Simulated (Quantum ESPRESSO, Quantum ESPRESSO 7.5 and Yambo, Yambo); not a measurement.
# Cu3N (Pm-3m): a GW run with a negative gap

Aim: the G0W0 gap of Cu3N (Pm-3m).

Main program and level: Quantum ESPRESSO 7.5 and Yambo 5.3.0; PBE and many-body steps on it, plane waves.

Report form: the programs' logs are mostly left out.

The database entry behind the starting cell differs from later determinations by our own check (0.1 to 0.3 % short, probably kX units), so it need not match the best structure at ambient conditions.

In doubt: a PseudoDojo file used here is known to give poor structures and forces, which bears on pressures, cells, forces and phonons.

### 1. The structure

The structure is cubic, space group Pm-3m (No. 221). Conventional cell: a = 3.807 Å, b = 3.807 Å, c = 3.807 Å, α = 90.00°, β = 90.00°, γ = 90.00°. Nearest to Cu lie 2 N at 1.90 Å. N has 6 Cu at 1.90 Å nearest. Farther neighbours and most contacts between anions are not listed.

The cell and positions come from the Crystallography Open Database and are kept as given unless a step says otherwise.

### 2. Ground state

This step: Quantum ESPRESSO 7.5; DFT, PBE, plane waves, norm-conserving pseudopotentials.

The ground-state density comes first.

File pw.in:

```
&control
  calculation = 'scf'
  prefix = 'x'
  outdir = 'o'
  pseudo_dir = 'pseudo'
/
&system
  ibrav = 0
  nat = 4
  ntyp = 2
  ecutwfc = 84.0
  nbnd = 37
  force_symmorphic = .true.
/
&electrons
  conv_thr = 1e-10
  electron_maxstep = 80
  mixing_beta = 0.5
/
ATOMIC_SPECIES
  Cu 63.546 Cu.upf
  N 14.007 N.upf
CELL_PARAMETERS angstrom
  3.8070000000 0.0000000000 0.0000000000
  0.0000000000 3.8070000000 0.0000000000
  0.0000000000 0.0000000000 3.8070000000
ATOMIC_POSITIONS crystal
  Cu 0.5000000000 0.0000000000 0.0000000000
  Cu 0.0000000000 0.5000000000 0.0000000000
  Cu 0.0000000000 0.0000000000 0.5000000000
  N 0.0000000000 0.0000000000 0.0000000000
K_POINTS automatic
  6 6 6 0 0 0
```

On the command line:

```bash
$ OMP_NUM_THREADS=1 mpirun -n 4 pw.x -nk 4 -in pw.in > pw.out
```

Elapsed: 16 s, on 4 MPI ranks of Arm Neoverse V2, shared host; peak memory 0.33 GiB.

Numbers from this step:

```
total energy               : -15759.5712 eV
gap                        : 0.1586 eV
k of the valence top       : -0.5, -0.5, -0.5
k of the conduction bottom : 0, -0.5, -0.5
least direct gap           : 0.6828 eV
```

The gap is indirect, with the least direct gap 0.52 eV higher.

### 3. Bands along the symmetry lines

The cheap functional maps the bands first; the places of the edges decide which points the dearer methods must see.

File pw.in:

```
&control
  calculation = 'bands'
  prefix = 'x'
  outdir = 'o'
  pseudo_dir = 'pseudo'
/
&system
  ibrav = 0
  nat = 4
  ntyp = 2
  ecutwfc = 84.0
  nbnd = 37
  force_symmorphic = .true.
/
&electrons
  conv_thr = 1e-9
  electron_maxstep = 80
  diago_full_acc = .true.
  diago_thr_init = 5e-6
/
ATOMIC_SPECIES
  Cu 63.546 Cu.upf
  N 14.007 N.upf
CELL_PARAMETERS angstrom
  3.8070000000 0.0000000000 0.0000000000
  0.0000000000 3.8070000000 0.0000000000
  0.0000000000 0.0000000000 3.8070000000
ATOMIC_POSITIONS crystal
  Cu 0.5000000000 0.0000000000 0.0000000000
  Cu 0.0000000000 0.5000000000 0.0000000000
  Cu 0.0000000000 0.0000000000 0.5000000000
  N 0.0000000000 0.0000000000 0.0000000000
K_POINTS crystal
  50
  0.00000000 0.00000000 0.00000000 1
  0.00000000 0.06250000 0.00000000 1
  0.00000000 0.12500000 0.00000000 1
  0.00000000 0.18750000 0.00000000 1
  0.00000000 0.25000000 0.00000000 1
  0.00000000 0.31250000 0.00000000 1
  0.00000000 0.37500000 0.00000000 1
  0.00000000 0.43750000 0.00000000 1
  0.00000000 0.50000000 0.00000000 1
  0.06250000 0.50000000 0.00000000 1
  0.12500000 0.50000000 0.00000000 1
  0.18750000 0.50000000 0.00000000 1
  0.25000000 0.50000000 0.00000000 1
  0.31250000 0.50000000 0.00000000 1
  0.37500000 0.50000000 0.00000000 1
  0.43750000 0.50000000 0.00000000 1
  0.50000000 0.50000000 0.00000000 1
  0.43750000 0.43750000 0.00000000 1
  0.37500000 0.37500000 0.00000000 1
  0.31250000 0.31250000 0.00000000 1
  0.25000000 0.25000000 0.00000000 1
  0.18750000 0.18750000 0.00000000 1
  0.12500000 0.12500000 0.00000000 1
  0.06250000 0.06250000 0.00000000 1
  0.00000000 0.00000000 0.00000000 1
  0.06250000 0.06250000 0.06250000 1
  0.12500000 0.12500000 0.12500000 1
  0.18750000 0.18750000 0.18750000 1
  0.25000000 0.25000000 0.25000000 1
  0.31250000 0.31250000 0.31250000 1
  0.37500000 0.37500000 0.37500000 1
  0.43750000 0.43750000 0.43750000 1
  0.50000000 0.50000000 0.50000000 1
  0.43750000 0.50000000 0.43750000 1
  0.37500000 0.50000000 0.37500000 1
  0.31250000 0.50000000 0.31250000 1
  0.25000000 0.50000000 0.25000000 1
  0.18750000 0.50000000 0.18750000 1
  0.12500000 0.50000000 0.12500000 1
  0.06250000 0.50000000 0.06250000 1
  0.00000000 0.50000000 0.00000000 1
  0.50000000 0.50000000 0.50000000 1
  0.50000000 0.50000000 0.43750000 1
  0.50000000 0.50000000 0.37500000 1
  0.50000000 0.50000000 0.31250000 1
  0.50000000 0.50000000 0.25000000 1
  0.50000000 0.50000000 0.18750000 1
  0.50000000 0.50000000 0.12500000 1
  0.50000000 0.50000000 0.06250000 1
  0.50000000 0.50000000 0.00000000 1
```

The job ended after 7.2 s (4 MPI ranks; peak memory 0.26 GiB; 29 s of CPU time).

Numbers from this step:

```yaml
gap: 0.1586 eV
k_of_the_valence_top: 0.5, 0.5, 0.5
k_of_the_conduction_bottom: 0.5, 0.5, 0
least_direct_gap: 0.6786 eV
```

The gap is 0.159 eV, as in the run before at this level.

### 4. G0W0

This step: Yambo 5.3.0; G0W0 on PBE, plane waves, norm-conserving pseudopotentials.

G0W0 replaces the xc potential by the self-energy, built once from these orbitals. Only a window of levels is corrected, while the sums run over the empty bands that the input names.

File gw3.in:

```
HF_and_locXC
gw0
dyson
ppa
em1d
rim_cut
RandQpts= 1000000
RandGvec= 1 RL
EXXRLvcs= 84 Ry
VXCRLvcs= 336 Ry
Chimod= "HARTREE"
% BndsRnXp
 1 | 89 |
%
NGsBlkXp= 7.5 Ry
% LongDrXp
 1 | 1 | 1 |
%
% GbndRnge
 1 | 89 |
%
DysSolver= "n"
ExtendOut
PPAPntXp= 27.21138 eV
% QPkrange
 10 | 10 | 30 | 33 |
 6 | 6 | 30 | 33 |
 9 | 9 | 30 | 33 |
 1 | 1 | 30 | 33 |
%
```

On the command line:

```bash
$ OMP_NUM_THREADS=1 mpirun -n 4 yambo -F gw3.in -J gw3 -C gw3 > gw3.log
```

The G0W0 gap on the mesh is -0.101 eV.

### 5. The gaps

| run | starting gap (eV) | gap (eV) |
| --- | --- | --- |
| G0W0 | 0.159 | -0.101 |

### 6. What came out

```yaml
outcome: negative gap, no value to quote
settings: 4×4×4 mesh, 89 bands, screening to 102 eV
```

What this shows: The lowest empty level came out 0.10 eV under the highest filled one. A one-shot correction keeps the start's filling, so a negative gap says that the order of the edge states has changed or that the run is at fault; it is no gap of the crystal. No run here shows the cause. The 4×4×4 mesh is coarse for this cell, which bears on the long-range parts of exchange and screening. A d shell, filled or nearly so, lies near the gap. One-shot GW converges very slowly in bands there, not always from below, and on a semilocal start the gap tends to come out low; starts rich in exact exchange can overshoot instead.

[Paths, hosts, dates, memory and timing lines, banners, echoed tables and standing remarks are left out of the program output.]

[Logs are printed without paths, hosts, clocks, repeated set-up lines and the standing remarks that a program may print on its own settings, such as how far it seeks lower states.]

[Runs of the session that timed out or met a known fault of the program may be left out.]

[Hosts, paths, dates, database ids (printed as entryN), source tags and the programs' standing remarks are cut or masked in the printed files.]
